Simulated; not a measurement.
## GdPd: parallel and opposed starts

A self-consistent run ends on one state, which hangs on the start. Several orders of GdPd are therefore started and their energies compared.

Calculated with an electronic-structure code; PBEsol with U = 6 eV on Gd f; plane-wave spin-polarised DFT, collinear, default PAW files, self-consistent single point.

## (1) Starting point

It takes space group Cmcm (No. 63, orthorhombic). The conventional cell has a = 3.736 Å, b = 10.550 Å, c = 4.548 Å, α = 90.00°, β = 90.00°, γ = 90.00°. Gd has 7 Pd at 2.90 to 3.02 Å nearest. Nearest to Pd lie 2 Pd at 2.90 Å and 7 Gd at 2.90 to 3.02 Å. Farther neighbours are not listed.

As a file:

```cif
data_structure
_symmetry_space_group_name_H-M 'Cmcm'
_symmetry_Int_Tables_number 63
_cell_length_a 3.7360
_cell_length_b 10.5500
_cell_length_c 4.5480
_cell_angle_alpha 90.000
_cell_angle_beta 90.000
_cell_angle_gamma 90.000
_cell_volume 179.26
loop_
_atom_site_label
_atom_site_type_symbol
_atom_site_symmetry_multiplicity
_atom_site_Wyckoff_symbol
_atom_site_fract_x
_atom_site_fract_y
_atom_site_fract_z
_atom_site_occupancy
Gd1 Gd 4 c 0.50000 0.64000 0.25000 1
Pd1 Pd 4 c 0.50000 0.91500 0.25000 1
```

## (2) Run 1 (ferro ++)

The density is converged from the given moments; the state reached depends on that start.

All moments start parallel, the simplest order.

input.yaml

```yaml
crystal:
  lattice:
    - [1.868, -5.275, 0.0]
    - [1.868, 5.275, 0.0]
    - [0.0, 0.0, 4.548]
  atoms:
    - { symbol: Gd, position: [0.86, 0.14, 0.25], spin: 7.0 }
    - { symbol: Gd, position: [0.14, 0.86, 0.75], spin: 7.0 }
    - { symbol: Pd, position: [0.585, 0.415, 0.25] }
    - { symbol: Pd, position: [0.415, 0.585, 0.75] }
magnetization:
  spin_polarized: true
kpoints:
  mp_grid: { grid: [10, 10, 8] }
hamiltonian:
  xc: pbesol
  hubbard: { sites: [{ species: Gd, l: f, u_eff: 6.0 }] }
scf:
  occupations: { method: fermi_dirac, width: 0.15 }
  lower_state_search: "off"
checkpoint:
  write: ground.run
  compress: false
  write_wavefunctions: false
  write_every: 100000
```

Command:

```
dft run input.yaml --threads 2 --pin off --max-ram 5120MiB --backend cpu --events-out ev --progress --plain --runs-dir out
```

Numbers of over 12 decimals in the logs are rounded to 6 here.

Output:

```text
Gd: projections on atomic orbitals take those of the free atom [Kr 4d10] 4f7 5s2 5p6 5d1 6s2, of charge +0.00 (hamiltonian.pseudopotentials.projection_atoms); the dataset's partial waves leave at most 2.5e-4 of an orbital's norm unspanned inside its sphere
Pd: projections on atomic orbitals take those of the free atom [Ar 3d10] 4s2 4p6 4d10, of charge +0.00 (hamiltonian.pseudopotentials.projection_atoms); the dataset's partial waves leave at most 1.0e-5 of an orbital's norm unspanned inside its sphere
band count auto-derived: 53, from the close of a first SCF at 52 (N_el = 72.0; filled up to band 36; 52 by the electrons, moments and atoms)
Engine: dft, aarch64-unknown-linux-gnu
Pseudopotentials: kind: paw
Pseudopotential: Gd, paw, valence charge 18, recommended cutoff 420 eV (normal), Gd.paw
Pseudopotential: Pd, paw, valence charge 18, recommended cutoff 420 eV (normal), Pd.paw
Functional definition: PBEsol
  exchange = pbesol_x
  correlation = pbesol_c
Crystal: 4 atoms, lattice volume = 89.629 Å³
Basis set: ecut = 420 eV, 1745 PW (Γ)
Bands: 52, of which v1, the nominal top of the filled ones, is band 36 counted from 1 (35 counted from 0)
Symmetry: 8 space group operations
Space group: Cmcm (ITA 63), of the structure as read, at distance tolerance 4.5e-5 Å
Magnetic group: BNS 63.457 (UNI 555), of the structure as read, at distance tolerance 4.5e-5 Å
k-points: 155 of 800
Non-local potential: Gd, projectors of the file, l = 0: 3, l = 1: 2, l = 2: 2, l = 3: 3
Non-local potential: Pd, projectors of the file, l = 0: 2, l = 1: 2, l = 2: 2, l = 3: 1
PAW form: soft (Blöchl's): semilocal exchange-correlation on the pseudo side does not see the compensation charge
PAW frozen core: Gd, regenerated for the run's functional, and the local potential with it (the file was generated under x = pbe(κ = 0.804, μ = 0.219515), c = pbe(β = 0.066725))
PAW frozen core: Pd, regenerated for the run's functional, and the local potential with it (the file was generated under x = pbe(κ = 0.804, μ = 0.219515), c = pbe(β = 0.066725))
PAW one-centre angular grid: Gd, 590 points (default); XC on 64 Gauss nodes
PAW one-centre angular grid: Pd, 590 points (default); XC on 64 Gauss nodes
Initial density: superposition of atomic densities (chi_scale 0.1, normalization cell, long waves kept (reshape's long-wave potential 0.00 eV rms))
Starting moments: Σ|m| = 14 μB on 2 of 4 sites
Initial wavefunctions: pseudopotential atomic-orbital guess
Functional: x = pbesol(κ = 0.804, μ = 0.123457), c = pbesol(β = 0.046)
SCF iter   1: F=—  HF=-32310.734811 eV  |F-HF|=—  |Δ(HF+E_count)|=         —  Δρ=4.87e-1 (↑3.70e-1 ↓4.87e-1)  dr2=1.09e3  dr2_m=9.03e0  M=7.704 μB ∫|m|=7.830 μB  β_m=0.30  ethr=3.10e-3  ⟨swp⟩=5.5  Hψ=50855  notcnv=0
preconditioner: auto → Kerker (q_TF=auto, 2.631 Å⁻¹)  [metal: Δε(μ)=0.003 eV  Ē_g=10.615 eV  σ=0.150 eV  W_gap=0.00  n_scr=26 (ndim 8)  ℏωp=28.3 eV  f_vac=0.000  D(μ)=21.04/eV (n_scr^D=416)]
spin=Collinear: Kerker preconditioning applied to the charge; magnetization (m = ρ↑ − ρ↓) channel mixes plain (no charge-response kernel on spin).
SCF iter   2: F=—  HF=-32343.855627 eV  |F-HF|=—  |Δ(HF+E_count)|=    3.31e1  Δρ=6.22e-1 (↑6.22e-1 ↓3.59e-1)  dr2=7.85e2  dr2_m=1.83e1  M=4.163 μB ∫|m|=4.197 μB  β_m=0.30  ethr=3.10e-3  ⟨swp⟩=8.2  Hψ=71712  notcnv=0  defer=762
SCF iter   3: F=—  HF=-32262.229421 eV  |F-HF|=—  |Δ(HF+E_count)|=    8.16e1  Δρ=3.14e-1 (↑2.76e-1 ↓3.14e-1)  dr2=4.50e0  dr2_m=7.07e1  M=14.754 μB ∫|m|=14.894 μB  β_m=1.00  ethr=3.10e-3  ⟨swp⟩=9.4  Hψ=89878  notcnv=1  defer=913
SCF iter   4: F=—  HF=-32253.111922 eV  |F-HF|=—  |Δ(HF+E_count)|=    9.12e0  Δρ=4.04e-2 (↑1.95e-2 ↓4.04e-2)  dr2=1.95e0  dr2_m=2.62e-1  M=14.851 μB ∫|m|=15.044 μB  β_m=1.00  ethr=3.10e-3  ⟨swp⟩=5.8  Hψ=55194  notcnv=0  defer=93
SCF iter   5: F=—  HF=-32262.530362 eV  |F-HF|=—  |Δ(HF+E_count)|=    9.42e0  Δρ=1.13e-2 (↑1.06e-2 ↓1.13e-2)  dr2=3.93e-1  dr2_m=6.45e-4  M=14.771 μB ∫|m|=14.991 μB  β_m=0.30  ethr=2.71e-3  ⟨swp⟩=3.3  Hψ=34736  notcnv=0  defer=29
Mixer restart at iter 5: flushing history
spin-set hold released at iteration 5 (site moments contracting): the magnetisation degrees of freedom join the quasi-Newton model from the next iteration; the mixer history was flushed
SCF iter   6: F=—  HF=-32267.716499 eV  |F-HF|=—  |Δ(HF+E_count)|=    5.19e0  Δρ=6.97e-3 (↑6.97e-3 ↓6.25e-3)  dr2=1.57e-1  dr2_m=7.39e-4  M=14.738 μB ∫|m|=14.950 μB  β_m=0.65  ethr=5.45e-4  ⟨swp⟩=2.3  Hψ=28597  notcnv=0  defer=10
SCF iter   7: F=—  HF=-32272.436084 eV  |F-HF|=—  |Δ(HF+E_count)|=    4.72e0  Δρ=6.63e-3 (↑6.63e-3 ↓3.28e-3)  dr2=6.21e-2  dr2_m=8.26e-3  M=14.632 μB ∫|m|=14.836 μB  β_m=0.57  ethr=2.19e-4  ⟨swp⟩=3.3  Hψ=35000  notcnv=0  defer=7
SCF iter   8: F=—  HF=-32272.408237 eV  |F-HF|=—  |Δ(HF+E_count)|=   2.78e-2  Δρ=1.96e-3 (↑1.96e-3 ↓1.47e-3)  dr2=7.53e-3  dr2_m=1.36e-3  M=14.637 μB ∫|m|=14.834 μB  β_m=0.78  ethr=8.62e-5  ⟨swp⟩=2.6  Hψ=30756  notcnv=0  defer=5
SCF iter   9: F=—  HF=-32272.407358 eV  |F-HF|=—  |Δ(HF+E_count)|=   8.79e-4  Δρ=6.68e-4 (↑6.13e-4 ↓6.68e-4)  dr2=1.70e-3  dr2_m=9.25e-5  M=14.629 μB ∫|m|=14.824 μB  β_m=0.89  ethr=1.05e-5  ⟨swp⟩=2.5  Hψ=26625  notcnv=0  defer=1
SCF iter  10: F=—  HF=-32272.407140 eV  |F-HF|=—  |Δ(HF+E_count)|=   2.17e-4  Δρ=1.93e-4 (↑1.93e-4 ↓1.80e-4)  dr2=1.83e-4  dr2_m=1.36e-6  M=14.625 μB ∫|m|=14.816 μB  β_m=0.95  ethr=2.36e-6  ⟨swp⟩=2.0  Hψ=24920  notcnv=0  defer=1
SCF iter  11: F=—  HF=-32272.407140 eV  |F-HF|=—  |Δ(HF+E_count)|=   1.70e-7  Δρ=2.53e-4 (↑2.53e-4 ↓2.38e-4)  dr2=2.73e-4  dr2_m=7.26e-7  M=14.624 μB ∫|m|=14.815 μB  β_m=0.80  ethr=2.54e-7  ⟨swp⟩=2.0  Hψ=27343  notcnv=0  defer=1
SCF iter  12: F=—  HF=-32272.407093 eV  |F-HF|=—  |Δ(HF+E_count)|=   4.67e-5  Δρ=2.98e-5 (↑2.19e-5 ↓2.98e-5)  dr2=4.54e-6  dr2_m=4.13e-8  M=14.623 μB ∫|m|=14.813 μB  β_m=0.90  ethr=2.54e-7  ⟨swp⟩=2.5  Hψ=25543  notcnv=0  defer=1
SCF iter  13: F=—  HF=-32272.407095 eV  |F-HF|=—  |Δ(HF+E_count)|=   1.55e-6  Δρ=8.38e-6 (↑6.05e-6 ↓8.38e-6)  dr2=3.71e-7  dr2_m=7.00e-9  M=14.623 μB ∫|m|=14.813 μB  β_m=0.95  ethr=6.31e-9  ⟨swp⟩=2.1  Hψ=25210  notcnv=0  defer=2
SCF iter  14: F=-32272.407095 eV  HF=-32272.407095 eV  |F-HF|=5.31e-9  |Δ(HF+E_count)|=   6.14e-8  Δρ=1.71e-6 (↑1.66e-6 ↓1.71e-6)  dr2=1.36e-8  dr2_m=1.11e-10  M=14.623 μB ∫|m|=14.813 μB  ethr=1.39e-10  ⟨swp⟩=5.5  Hψ=58757  notcnv=0
SCF 1, on 52 bands, converged in 14 iterations: F = -32272.407095 eV; the run's SCF on all bands comes behind
  greatest PAW one-centre occupation: 0.999 electrons in one spin orbital (limit 2), on the Gd atom at site 1 (counted from 0), in its partial waves of l = 0
The result of the SCF on 52 bands, without forces or a stress, told ahead of the SCF on all bands, whose result is the run's:
SCF converged after 14 iterations
Magnetization: 14.6227 μB (43.3113 up, 28.6887 down)
Absolute magnetization: 14.8133 μB (∫|ρ↑−ρ↓|, with the PAW one-centre terms)
Spin contamination: 0.0511 ħ² per cell (⟨S²⟩ above its minimum at these occupations)
Per-site moments (μB) at R_I (Å): [(7.092722, 1.196765625), (7.092722, 1.196765625), (-0.030682, 1.194664), (-0.030682, 1.194664)]
Free energy (F): -32272.407095 eV
Harris-Foulkes:  -32272.407095 eV  (|F-HF|=5.31e-9)
Internal energy: -32272.218139 eV  (E = F + TS)
E sigma→0 (E₀):  -32272.312617 eV
Entropy (-TS):   -0.188956 eV (-47.239 meV/atom)
Fermi energy:    15.819625 eV
--- Per-component energies (eV) ---
  E_band       = -429.401320
  E_kinetic    = 1842.502115
  E_local      = -8251.986907  (includes V_loc(G=0)·N_el)
  E_nonlocal   = 1013.214850
  E_hartree    = 3404.937995
  E_xc         = -802.182644
  E_vxc        = -931.648484  (∫ρ·V_xc dr)
  E_hubbard    = 0.144818  (on-site DFT+U / exact-exchange correction)
  E_vhub       = -41.824874  (the Hubbard potential's part of the band-sum identity)
  E_paw        = -20061.038500  (= ΣΔE_a)
  E_vpaw       = -869.538367  (= ΣTr[D̂ρ^β])
  E_aug_tail   = 0.000393  (compensation charges beyond the density's cutoff)
  E_ewald      = -9419.737650
  E_core_change = 1.927390  (= ΣΔE_core)
  E_smearing   = -0.188956  (= −TS)
  E_closure    = 0.000000  (closes the sum)
  Σ components = -32272.407095   (vs F -32272.407095, Δ=0.00e0)
--- Band table (eV; the first three rows and the last of 310) ---
  k-point 0 ↑: bands = [... 32 lower, 11.5118, 11.7470, 11.9417, 12.1311, 12.7110, 12.8530, 13.0901, 13.2038, ... 12 higher]
  k-point 1 ↑: bands = [... 32 lower, 11.5496, 11.8139, 12.1012, 12.1980, 12.5974, 13.0281, 13.0483, 13.1811, ... 12 higher]
  k-point 2 ↑: bands = [... 32 lower, 11.6863, 11.9906, 12.3475, 12.3747, 12.5287, 12.7261, 13.1336, 13.2586, ... 12 higher]
  k-point 154 ↓: bands = [... 32 lower, 18.5036, 18.5036, 18.8398, 18.8398, 18.9565, 18.9565, 18.9624, 18.9624, ... 12 higher]
Bands: 53, of which v1, the nominal top of the filled ones, is band 36 counted from 1 (35 counted from 0)
Initial density: handed on by an earlier stage of this run
Starting moments: Σ|m| = 14 μB on 2 of 4 sites; this step starts from the density that it was given
iter 1 solved again at ethr=1.43e-8 eV; its pass at ethr=3.10e-3 eV (dr2=1.03e-5 eV) is discarded
SCF iter   1: F=—  HF=-32272.407095 eV  |F-HF|=—  |Δ(HF+E_count)|=         —  Δρ=1.70e-6 (↑1.61e-6 ↓1.70e-6)  dr2=1.28e-8  dr2_m=1.20e-10  M=14.623 μB ∫|m|=14.813 μB  β_m=0.30  ethr=1.43e-8  ⟨swp⟩=4.0  Hψ=111192  notcnv=0
preconditioner: auto → Kerker (q_TF=auto, 2.631 Å⁻¹)  [metal: Δε(μ)=0.004 eV  Ē_g=11.825 eV  σ=0.150 eV  W_gap=0.01  n_scr=26 (ndim 8)  ℏωp=28.3 eV  f_vac=0.000  D(μ)=2.56/eV (n_scr^D=20)]
spin=Collinear: Kerker preconditioning applied to the charge; magnetization (m = ρ↑ − ρ↓) channel mixes plain (no charge-response kernel on spin).
SCF iter   2: F=-32272.407095 eV  HF=-32272.407095 eV  |F-HF|=1.56e-9  |Δ(HF+E_count)|=   1.51e-8  Δρ=1.30e-6 (↑1.20e-6 ↓1.30e-6)  dr2=7.17e-9  dr2_m=6.63e-11  M=14.623 μB ∫|m|=14.813 μB  ethr=1.78e-11  ⟨swp⟩=6.7  Hψ=53524  notcnv=0
SCF 2 converged in 2 iterations: F = -32272.407095 eV  dr2 = 7.17e-9
SCF converged after 16 iterations (14 of them on 52 bands)
Magnetization: 14.6227 μB (43.3113 up, 28.6887 down)
Absolute magnetization: 14.8133 μB (∫|ρ↑−ρ↓|, with the PAW one-centre terms)
Spin contamination: 0.0511 ħ² per cell (⟨S²⟩ above its minimum at these occupations)
Per-site moments (μB) at R_I (Å): [(7.092722, 1.196765625), (7.092722, 1.196765625), (-0.030682, 1.194664), (-0.030682, 1.194664)]
Free energy (F): -32272.407095 eV
Harris-Foulkes:  -32272.407095 eV  (|F-HF|=1.56e-9)
Internal energy: -32272.218140 eV  (E = F + TS)
E sigma→0 (E₀):  -32272.312617 eV
Entropy (-TS):   -0.188955 eV (-47.239 meV/atom)
Fermi energy:    15.819623 eV
--- Per-component energies (eV) ---
  E_band       = -429.402146
  E_kinetic    = 1842.502460
  E_local      = -8251.990486  (includes V_loc(G=0)·N_el)
  E_nonlocal   = 1013.215784
  E_hartree    = 3404.940821
  E_xc         = -802.182598
  E_vxc        = -931.648421  (∫ρ·V_xc dr)
  E_hubbard    = 0.144818  (on-site DFT+U / exact-exchange correction)
  E_vhub       = -41.824875  (the Hubbard potential's part of the band-sum identity)
  E_paw        = -20061.039071  (= ΣΔE_a)
  E_vpaw       = -869.539249  (= ΣTr[D̂ρ^β])
  E_aug_tail   = 0.000393  (compensation charges beyond the density's cutoff)
  E_ewald      = -9419.737650
  E_core_change = 1.927390  (= ΣΔE_core)
  E_smearing   = -0.188955  (= −TS)
  E_closure    = 0.000000  (closes the sum)
  Σ components = -32272.407095   (vs F -32272.407095, Δ=0.00e0)
--- Band table (eV; the first three rows and the last of 310) ---
  k-point 0 ↑: bands = [... 32 lower, 11.5117, 11.7470, 11.9416, 12.1311, 12.7110, 12.8530, 13.0901, 13.2038, ... 13 higher]
  k-point 1 ↑: bands = [... 32 lower, 11.5495, 11.8139, 12.1012, 12.1980, 12.5974, 13.0281, 13.0482, 13.1811, ... 13 higher]
  k-point 2 ↑: bands = [... 32 lower, 11.6863, 11.9905, 12.3475, 12.3747, 12.5287, 12.7261, 13.1336, 13.2586, ... 13 higher]
  k-point 154 ↓: bands = [... 32 lower, 18.5036, 18.5036, 18.8398, 18.8398, 18.9565, 18.9565, 18.9624, 18.9624, ... 13 higher]
Occupation matrices written to <dir>
```

Run time: 3.2 min. Hardware: 2 threads of Arm Neoverse N1, shared host; peak memory 1.3 GiB; 5.8 min of CPU time.

Site moment by atom:

| atom | site moment (μB) |
| --- | --- |
| Gd1 | 7.09 |
| Gd2 | 7.09 |
| Pd3 | -0.03 |
| Pd4 | -0.03 |

The run ends ferromagnetic, with moments up to 7.09 μB.

(Part 1 of 2 ends here.)

[Logs and program files are shortened in this print: banners, set-up blocks, solver, clock and traceback lines can be left out without a mark of their own.]

[Logs are printed without paths, hosts, clocks, repeated set-up lines and the standing remarks that a program may print on its own settings, such as how far it seeks lower states.]

[Hosts, paths, dates, database ids (printed as entryN), source tags and the programs' standing remarks are cut or masked in the printed files.]

[Where a cell is said to come from a database of computed structures, the database is the Materials Project.]
